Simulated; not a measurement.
**Quasiparticle gap of Te2Pd (layers cut from the bulk crystal)**

Aim: the quasiparticle gap of Te2Pd (layers cut from the bulk crystal), starting from PBE.

Program: an electronic-structure code. Level of theory: PBE, then G0W0 on it, plane waves, PAW. Results are calculated unless marked as measured.

## Step 1: Set-up

The cell holds 3 atoms: 2 Te and 1 Pd. Cell: a = 4.037 Å, b = 4.037 Å, c = 32.300 Å, α = 90.0°, β = 90.0°, γ = 120.0°. It derives from Te2Pd. Vacuum lies along c.

The start is a generated structure, not a measured one. At the settings of the band run the largest force is still 0.08 eV/Å. Spin-orbit coupling is left out unless a step names it. The default PAW set here is soft_2. Its files were made with PBE. The Coulomb interaction is cut off across the vacuum.

## Step 2: Relaxation

A relaxation at this level of theory: leftover forces would pass straight into the levels.

This step: DFT, PBE-D3(BJ), plane waves, PAW.

The input, input.yaml:

```yaml
crystal:
  lattice:
    - [4.0365, 0.0, 0.0]
    - [-2.01825, 3.4957115424, 0.0]
    - [0.0, 0.0, 32.3]
  atoms:
    - { symbol: Te, position: [0.66666667, 0.33333333, 0.4603235261] }
    - { symbol: Pd, position: [0.0, 0.0, 0.5] }
    - { symbol: Te, position: [0.33333333, 0.66666667, 0.5396764739] }
  periodic: [true, true, false]
kpoints:
  mp_grid: { grid: [6, 6, 1] }
hamiltonian:
  xc: pbe
  dispersion: d3bj
scf:
  occupations: { method: fermi_dirac, width: 0.02 }
relax:
  f_tol: 0.01
  max_steps: 100
  cell: {}
output:
  write_density: true
  write_potential: true
  elf: true
  volumetric_format: npy
```

Launch:

```console
$ dft run input.yaml --threads 4 --pin off --max-ram 17510MiB --backend cpu --events-out ev --progress --plain --runs-dir out
```

Numbers of over 12 decimals in the logs are rounded to 6 here.

Log:

```text
Engine: dft, aarch64-unknown-linux-gnu
Pseudopotentials: kind: paw
Pseudopotential: Te, paw, valence charge 16, recommended cutoff 420 eV (normal), Te.paw
Pseudopotential: Pd, paw, valence charge 18, recommended cutoff 420 eV (normal), Pd.paw
Functional definition: PBE
  parameter kappa = 0.804
  parameter beta = 0.066725
  exchange = pbe_x(kappa = kappa, mu = beta*pi^2/3)
  correlation = pbe_c(beta = beta)
Crystal: 3 atoms, lattice volume = 455.767 Å³
Basis set: ecut = 420 eV, 8927 PW (Γ), exchange–correlation on 54×54×432 points (8 copies of the dense FFT grid, shifted against one another)
Bands: 30, of which v1, the nominal top of the filled ones, is band 25 counted from 1 (24 counted from 0)
Symmetry: 12 space group operations
Space group: P-3m1 (ITA 164), of the structure as read, at distance tolerance 7.7e-5 Å
k-points: 7 of 36
Non-local potential: Te, projectors of the file, l = 0: 2, l = 1: 2, l = 2: 2, l = 3: 2
Non-local potential: Pd, projectors of the file, l = 0: 2, l = 1: 2, l = 2: 2, l = 3: 1
PAW form: soft (Blöchl's): semilocal exchange-correlation on the pseudo side does not see the compensation charge
PAW one-centre angular grid: Te, 590 points (default); XC on 64 Gauss nodes
PAW one-centre angular grid: Pd, 590 points (default); XC on 64 Gauss nodes
Initial density: superposition of atomic densities (neutral atoms: chi_scale 0, normalization atom), corrected by the library's trained network
Initial wavefunctions: pseudopotential atomic-orbital guess
Functional: x = pbe(κ = 0.804, μ = 0.219515), c = pbe(β = 0.066725)
SCF iter   1: F=—  HF=-20934.383547 eV  |F-HF|=—  |Δ(HF+E_count)|=         —  Δρ=1.89e-3  dr2=2.38e-2  ethr=1.77e-3  ⟨swp⟩=17.4  Hψ=1575  notcnv=0
preconditioner: auto → Resta (q_TF=auto, 1.888 Å⁻¹)  ε∞=2.0  [insulator: Δε(μ)=0.684 eV  Ē_g=8.275 eV  σ=0.020 eV  W_gap=1.00  n_scr=48 (ndim 8)  ℏωp=8.2 eV  f_vac=0.794  D(μ)=0.00/eV (n_scr^D=0)  ε∞_Penn≈2.0  vacuum switching on, ρ_ref=5.0e-3 e/Å³]
SCF iter   2: F=—  HF=-20934.381016 eV  |F-HF|=—  |Δ(HF+E_count)|=   2.53e-3  Δρ=2.16e-3  dr2=3.33e-2  ethr=4.76e-5  ⟨swp⟩=4.6  Hψ=628  notcnv=0  defer=2
SCF iter   3: F=—  HF=-20934.375993 eV  |F-HF|=—  |Δ(HF+E_count)|=   5.02e-3  Δρ=3.90e-4  dr2=8.30e-4  ethr=4.76e-5  ⟨swp⟩=3.0  Hψ=338  notcnv=0  defer=2
SCF iter   4: F=—  HF=-20934.376193 eV  |F-HF|=—  |Δ(HF+E_count)|=   2.00e-4  Δρ=6.76e-5  dr2=2.02e-5  ethr=1.66e-6  ⟨swp⟩=3.0  Hψ=497  notcnv=0  defer=2
SCF iter   5: F=—  HF=-20934.376285 eV  |F-HF|=—  |Δ(HF+E_count)|=   9.25e-5  Δρ=1.95e-5  dr2=2.33e-6  ethr=4.04e-8  ⟨swp⟩=3.7  Hψ=556  notcnv=0  defer=2
SCF iter   6: F=—  HF=-20934.376286 eV  |F-HF|=—  |Δ(HF+E_count)|=   7.87e-7  Δρ=7.08e-6  dr2=2.85e-7  ethr=4.66e-9  ⟨swp⟩=3.0  Hψ=439  notcnv=0  defer=2
SCF iter   7: F=-20934.376286 eV  HF=-20934.376286 eV  |F-HF|=3.71e-8  |Δ(HF+E_count)|=   1.54e-7  Δρ=1.75e-6  dr2=1.44e-8  ethr=2.00e-10  ⟨swp⟩=15.0  Hψ=1840  notcnv=0
SCF 1 converged in 7 iterations: F = -20934.376286 eV  dr2 = 1.44e-8
  greatest PAW one-centre occupation: 0.999 electrons in one spin orbital (limit 2), on the Pd atom at site 1 (counted from 0), in its partial waves of l = 0
relax step   1: F+E_penalty+E_count = -20934.37628641 eV  Δ(F+E_penalty+E_count) = +0.000e0 eV  max|allowed force component| = 7.393e-1 eV/Å  Δτ_max = 0.0000 Å  P = +1.081 N/m  Ω = 455.767 Å³  fix = [c, alpha, beta]  reactions: c +0.000 N/m  (7 SCF iters, dr2 threshold 1.00e-7 eV, accepted)
[...]
relax step   2: F+E_penalty+E_count = -20934.34374822 eV  Δ(F+E_penalty+E_count) = +3.254e-2 eV  max|allowed force component| = 8.440e-1 eV/Å  Δτ_max = 0.1994 Å  P = -2.867 N/m  Ω = 453.118 Å³  energy of the carried Pulay correction = +1.067e-4 eV  fix = [c, alpha, beta]  (8 SCF iters, dr2 threshold 3.00e-7 eV, rejected (line search))
[...]
relax step   3: F+E_penalty+E_count = -20934.44317902 eV  Δ(F+E_penalty+E_count) = -6.689e-2 eV  max|allowed force component| = 1.957e-2 eV/Å  Δτ_max = 0.0957 Å  P = -0.724 N/m  Ω = 451.332 Å³  energy of the carried Pulay correction = +1.790e-4 eV  fix = [c, alpha, beta]  reactions: c -0.000 N/m  (11 SCF iters, accepted)
[...]
relax step   4: F+E_penalty+E_count = -20934.44837683 eV  Δ(F+E_penalty+E_count) = -5.198e-3 eV  max|allowed force component| = 2.444e-2 eV/Å  Δτ_max = 0.0137 Å  P = -0.377 N/m  Ω = 446.094 Å³  energy of the carried Pulay correction = +3.927e-4 eV  fix = [c, alpha, beta]  reactions: c -0.000 N/m  (6 SCF iters, dr2 threshold 3.00e-7 eV, accepted)
[...]
relax step   5: F+E_penalty+E_count = -20934.44995495 eV  Δ(F+E_penalty+E_count) = -1.578e-3 eV  max|allowed force component| = 7.151e-4 eV/Å  Δτ_max = 0.0087 Å  P = +0.008 N/m  Ω = 441.606 Å³  energy of the carried Pulay correction = +5.778e-4 eV  fix = [c, alpha, beta]  reactions: c +0.000 N/m  (6 SCF iters, dr2 threshold 2.25e-7 eV, accepted)
[...]
relax step   6: F+E_penalty+E_count = -20934.44934081 eV  Δ(F+E_penalty+E_count) = +6.141e-4 eV  max|allowed force component| = 6.669e-4 eV/Å  Δτ_max = 0.0000 Å  P = +0.011 N/m  Ω = 441.606 Å³  fix = [c, alpha, beta]  reactions: c +0.000 N/m  stress off target by 1.06e-2 N/m on what of the cell is left free  SCF on the basis re-selected at this cell (its energy is not comparable with the rows above)  (7 SCF iters)
basis re-selected at this cell: Δ(F+E_penalty+E_count) = +6.141e-4 eV, ΔP = +0.002 N/m vs the last step (what re-selecting the basis moved, of the pressure what is left beyond the Pulay correction that the steps carried, after the strain that the cell walked since its last selection, with what the two solves' SCF thresholds leave and, on support functions, any second-order correction that the steps lacked; it is no m [...]
SCF converged after 7 iterations
Free energy (F): -20934.449341 eV
Harris-Foulkes:  -20934.449341 eV  (|F-HF|=7.28e-12)
Internal energy: -20934.449338 eV  (E = F + TS)
E sigma→0 (E₀):  -20934.449339 eV
Entropy (-TS):   -0.000003 eV (-0.001 meV/atom)
Fermi energy:    -4.334737 eV
--- Per-component energies (eV) ---
  E_band       = -1552.053150
  E_kinetic    = 874.241649
  E_local      = -115104.517174  (includes V_loc(G=0)·N_el)
  E_nonlocal   = -404.609647
  E_hartree    = 57295.829844
  E_xc         = -417.154369
  E_vxc        = -419.739395  (∫ρ·V_xc dr)
  E_paw        = -13074.687352  (= ΣΔE_a)
  E_vpaw       = -1089.088211  (= ΣTr[D̂ρ^β])
  E_aug_tail   = -0.000184  (compensation charges beyond the density's cutoff)
  E_ewald      = 49897.437951
  E_disp       = -0.990057  (pairwise vdW)
  E_smearing   = -0.000003  (= −TS)
  E_closure    = 0.000000  (closes the sum)
  Σ components = -20934.449341   (vs F -20934.449341, Δ=0.00e0)
--- Forces (eV/Å), atoms counted from 1 ---
  atom   1  Te    -0.00000000     0.00000000     0.00066693
  atom   2  Pd     0.00000000     0.00000000     0.00000000
  atom   3  Te    -0.00000000    -0.00000000    -0.00066693
  max |Σ_I F_I| component: 6.51e-19 eV/Å
--- 2D stress c σ (N/m, compression-positive) ---
        0.010580       0.000000      -0.000000
        0.000000       0.010580      -0.000000
       -0.000000      -0.000000       0.000000
  P = ½ c Tr σ = 0.0106 N/m
--- Band table (eV; the first three rows and the last of 7) ---
  k-point 0: bands = [... 21 lower, -6.6810, -5.3703, -4.5301, -4.5301, -2.8521, -2.8521, -0.7510, -0.5435, ... 1 higher]
  k-point 1: bands = [... 21 lower, -6.9666, -5.6001, -4.9888, -4.9427, -4.1116, -3.0437, -0.3005, -0.1454, ... 1 higher]
  k-point 2: bands = [... 21 lower, -7.4181, -6.8866, -5.9399, -5.7899, -3.9119, -3.1150, -0.6889, 0.4572, ... 1 higher]
  k-point 6: bands = [... 21 lower, -7.9240, -7.1489, -6.6422, -6.6422, -4.0489, -4.0489, 0.3407, 1.8200, ... 1 higher]
  the weakly bound empty levels are not read free of the cell's end (no_gap_told)
--- Relaxed structure (5 steps of the walk, 4 accepted, 1 SCFs on fresh bases) ---
  F+E_penalty+E_count = -20934.44934081 eV   max|allowed force component| = 6.669e-4 eV/Å   (the final SCF, on the basis selected at the relaxed cell)
  cell:  # Å, volume = 441.6062 Å³
    - [3.973297, 0, 0]
    - [-1.986648, 3.440976, 0]
    - [0, 0, 32.3]
  atoms:
    - { symbol: Te, position: [0.666667, 0.333333, 0.456666] }
    - { symbol: Pd, position: [0, 0, 0.5] }
    - { symbol: Te, position: [0.333333, 0.666667, 0.543334] }
```

Elapsed: 14 s, on 4 threads of Arm Neoverse V1, shared host; peak memory 0.77 GiB.

Relaxation path:

| step | energy less that of the first step (eV) | largest force component (eV/Å) | volume (Å³) |
| --- | --- | --- | --- |
| 1 | 0.0000 | 0.7393 | 455.77 |
| 2 | 0.0325 | 0.8440 | 453.12 |
| 3 | -0.0669 | 0.0196 | 451.33 |
| 4 | -0.0721 | 0.0244 | 446.09 |
| 5 | -0.0737 | 0.0007 | 441.61 |
| 6* | -0.0731 | 0.0007 | 441.61 |

Relaxation steps marked * repeat the geometry before them on a plane-wave basis chosen anew for their cell, so energy and pressure can jump there. Relaxation step 2 was tried and not accepted.

Forces are held to the 12 operations that the run works with; a distortion that breaks them can't arise in this run.

| cell as run | before | after | change |
| --- | --- | --- | --- |
| a (Å) | 4.037 | 3.973 | -1.6 % |
| b (Å) | 4.037 | 3.973 | -1.6 % |

The atoms that moved most (Å, along periodic axes as changes of fractional coordinates times the final cell, across vacuum about the mean position):

| atom | dx | dy | dz | length |
| --- | --- | --- | --- | --- |
| Te3 | 0.000 | 0.000 | 0.118 | 0.118 |
| Te1 | 0.000 | 0.000 | -0.118 | 0.118 |

Final coordinates:

```xyz
3
Lattice="3.9733 0.0000 0.0000 -1.9866 3.4410 0.0000 0.0000 0.0000 32.3000" Properties=species:S:1:pos:R:3
Te    1.9866    1.1470   14.7503
Pd    0.0000    0.0000   16.1500
Te    0.0000    2.2940   17.5497
```

## Step 3: Bands along the symmetry lines

The cheap functional maps the bands first; the places of the edges decide which points the dearer methods must see.

This step: DFT, PBE, plane waves, PAW.

The cell differs from the one that the last finished run ended in (c 32.300 → 28.800 Å).

The input, input.yaml:

```yaml
crystal:
  lattice:
    - [3.9732966514, 0.0, 0.0]
    - [-1.9866483257, 3.4409758369, 0.0]
    - [0.0, 0.0, 28.8]
  atoms:
    - { symbol: Te, position: [0.6666666667, 0.3333333333, 0.4514001764] }
    - { symbol: Pd, position: [0.0, 0.0, 0.5] }
    - { symbol: Te, position: [0.3333333333, 0.6666666667, 0.5485998236] }
  periodic: [true, true, false]
kpoints:
  mp_grid: { grid: [6, 6, 1] }
  band_path:
    path:
      - [0, 0, 0]
      - [0.5, 0, 0]
      - [0.3333333333333, 0.3333333333333, 0]
      - [0, 0, 0]
    npoints: 10
hamiltonian:
  xc: pbe
scf:
  occupations: { method: fermi_dirac, width: 0.02 }
  n_extra_bands: 5
output:
  eigenvalues: true
  forces: true
  stress: true
  write_density: true
  write_potential: true
  elf: true
  volumetric_format: npy
```

Log:

```text
[...]
Crystal: 3 atoms, lattice volume = 393.754 Å³
Basis set: ecut = 420 eV, 7789 PW (Γ), exchange–correlation on 54×54×400 points (8 copies of the dense FFT grid, shifted against one another)
Bands: 30, of which v1, the nominal top of the filled ones, is band 25 counted from 1 (24 counted from 0)
Symmetry: 12 space group operations
[...]
k-points: 7 of 36
[...]
SCF iter   1: F=—  HF=-20933.466135 eV  |F-HF|=—  |Δ(HF+E_count)|=         —  Δρ=2.46e-3  dr2=3.83e-2  ethr=1.77e-3  ⟨swp⟩=17.0  Hψ=1535  notcnv=0
[...]
SCF iter   7: F=-20933.459285 eV  HF=-20933.459285 eV  |F-HF|=3.43e-8  |Δ(HF+E_count)|=   4.00e-7  Δρ=1.92e-6  dr2=2.15e-8  ethr=2.00e-10  ⟨swp⟩=21.0  Hψ=2107  notcnv=0
SCF 1 converged in 7 iterations: F = -20933.459285 eV  dr2 = 2.15e-8
[...]
NSCF: frozen V_eff on 31 k-points
SCF converged after 7 iterations
Free energy (F): -20933.459285 eV
[...]
Internal energy: -20933.459282 eV  (E = F + TS)
E sigma→0 (E₀):  -20933.459283 eV
Entropy (-TS):   -0.000003 eV (-0.001 meV/atom)
Fermi energy:    -4.334613 eV
[...]
--- Forces (eV/Å), atoms counted from 1 ---
  atom   1  Te    -0.00000000    -0.00000000    -0.08349571
  atom   2  Pd    -0.00000000     0.00000000     0.00000000
  atom   3  Te     0.00000000     0.00000000     0.08349571
  max |Σ_I F_I| component: 4.16e-17 eV/Å
--- 2D stress c σ (N/m, compression-positive) ---
        1.215359       0.000000       0.000000
        0.000000       1.215359       0.000000
        0.000000       0.000000       0.000000
  P = ½ c Tr σ = 1.2154 N/m
--- Band table (eV; the first three rows and the last of 7) ---
  k-point 0: bands = [... 21 lower, -6.6809, -5.3702, -4.5300, -4.5300, -2.8519, -2.8519, -0.7489 (-0.7507°), -0.5406, ... 1 higher]
  k-point 1: bands = [... 21 lower, -6.9665, -5.6000, -4.9887, -4.9426, -4.1114, -3.0436, -0.2976 (-0.3004°), -0.1404, ... 1 higher]
  k-point 2: bands = [... 21 lower, -7.4180, -6.8865, -5.9398, -5.7898, -3.9118, -3.1148, -0.6888, 0.4579, ... 1 higher]
  k-point 6: bands = [... 21 lower, -7.9239, -7.1488, -6.6420, -6.6420, -4.0488, -4.0488, 0.3408, 1.8201, ... 1 higher]
  ° read free of the cell's end (the report's vacuum.weakly_bound_levels)
```

Run time: 5.6 s. Hardware: 4 threads; peak memory 0.71 GiB; 19 s of CPU time.

In the SCF lines HF is the Harris–Foulkes energy and dr2 the Hartree energy of the density residual, in eV; the loop may stop once dr2 is under the threshold and the program's other checks hold. Hψ counts applications of the Hamiltonian.

Numbers from this step:

```yaml
filled_bands: 25
gap: 0.1755 eV
valence_top_at: Γ
conduction_bottom_at: k = (0.233, 0.233, 0.000)
least_direct_gap: 0.6521 eV
cell_height: 28.80 Å
thickness_between_outer_atoms: 2.799 Å
ionisation_potential_top_face: 4.530 eV
electron_affinity_top_face: 4.354 eV
```

The gap is indirect, with the least direct gap 0.48 eV higher.

The electronic bands at the labelled points (eV, zero at the top of the highest nominally filled band):

| point | band 22 | band 23 | band 24 | band 25 | band 26 | band 27 | band 28 | band 29 |
| --- | --- | --- | --- | --- | --- | --- | --- | --- |
| Γ | -2.15 | -0.84 | 0.00 | 0.00 | 1.68 | 1.68 | 3.78 | 3.99 |
| halfway | -2.73 | -1.70 | -0.89 | -0.71 | 0.25 | 1.43 | 4.26 | 4.73 |
| M | -3.27 | -2.78 | -2.06 | -1.81 | 1.00 | 1.42 | 3.56 | 4.95 |
| halfway | -3.28 | -3.11 | -1.99 | -1.80 | 0.59 | 0.90 | 4.45 | 5.86 |
| K | -3.39 | -2.62 | -2.11 | -2.11 | 0.48 | 0.48 | 4.87 | 6.35 |
| halfway | -2.91 | -1.75 | -1.69 | -0.54 | 0.49 | 0.80 | 4.79 | 4.88 |
| Γ | -2.15 | -0.84 | 0.00 | 0.00 | 1.68 | 1.68 | 3.78 | 3.99 |

Electrostatic potential energy in the ca plane at fractional y = 0.000, with atoms of Pd within 0.2 Å of it. With pseudopotentials it is smooth inside the atoms' cores, unlike the true potential.

Ten even steps from '0' (-31 eV) to '9' (0 eV), each cell a mean:
```
99999999999999999999970000179999999999999999
99999999999999999999985101589999999999999999
99999999999999999998888767888899999999999999
99999999999999999987778888877789999999999999
99999999999999999987668898766789999999999999
99999999999999999987678898876789999999999999
99999999999999999988888888888899999999999999
99999999999999999999887424788999999999999999
99999999999999999999972000279999999999999999
99999999999999999999960000079999999999999999
```
Columns run along c (16.0 Å, from fractional 0.20 to 0.75 of the cell; values clipped at the 3rd and 97th percentile), rows up along a (4.0 Å). Atoms in or near the plane, at fractional coordinates: Pd at (0.50, 0.00).

Valence density in the ca plane at fractional y = 0.000, with atoms of Pd within 0.2 Å of it. It is the smooth field of the valence electrons, not physical close to the nuclei.

Values in units of 1e0 e/Å³, 6 rows by 16 columns, each cell a mean:
```
0.0 0.0 0.0 0.0 0.0 0.0 0.0 0.2 5.5 3.7 0.1 0.0 0.0 0.0 0.0 0.0
0.0 0.0 0.0 0.0 0.0 0.0 0.1 0.2 0.5 0.4 0.2 0.0 0.0 0.0 0.0 0.0
0.0 0.0 0.0 0.0 0.0 0.0 0.1 0.3 0.2 0.2 0.3 0.1 0.0 0.0 0.0 0.0
0.0 0.0 0.0 0.0 0.0 0.0 0.1 0.3 0.2 0.2 0.3 0.1 0.0 0.0 0.0 0.0
0.0 0.0 0.0 0.0 0.0 0.0 0.0 0.2 1.2 0.9 0.2 0.0 0.0 0.0 0.0 0.0
0.0 0.0 0.0 0.0 0.0 0.0 0.0 0.2 7.5 5.2 0.1 0.0 0.0 0.0 0.0 0.0
```
Columns run along c (16.0 Å, from fractional 0.20 to 0.75 of the cell), rows up along a (4.0 Å). Atoms in or near the plane, at fractional coordinates: Pd at (0.50, 0.00).

[end of part 1 of 2]

[Paths, hosts, dates, memory and timing lines, banners, echoed tables and standing remarks are left out of the program output.]

[Logs are printed without paths, hosts, clocks, repeated set-up lines and the standing remarks that a program may print on its own settings, such as how far it seeks lower states.]

[Runs of the session that timed out or met a known fault of the program may be left out.]

[Cells called generated may have been cut or substituted from an entry of the Crystallography Open Database or the Materials Project.]

[Hosts, paths, dates, database ids (printed as entryN), source tags and the programs' standing remarks are cut or masked in the printed files.]
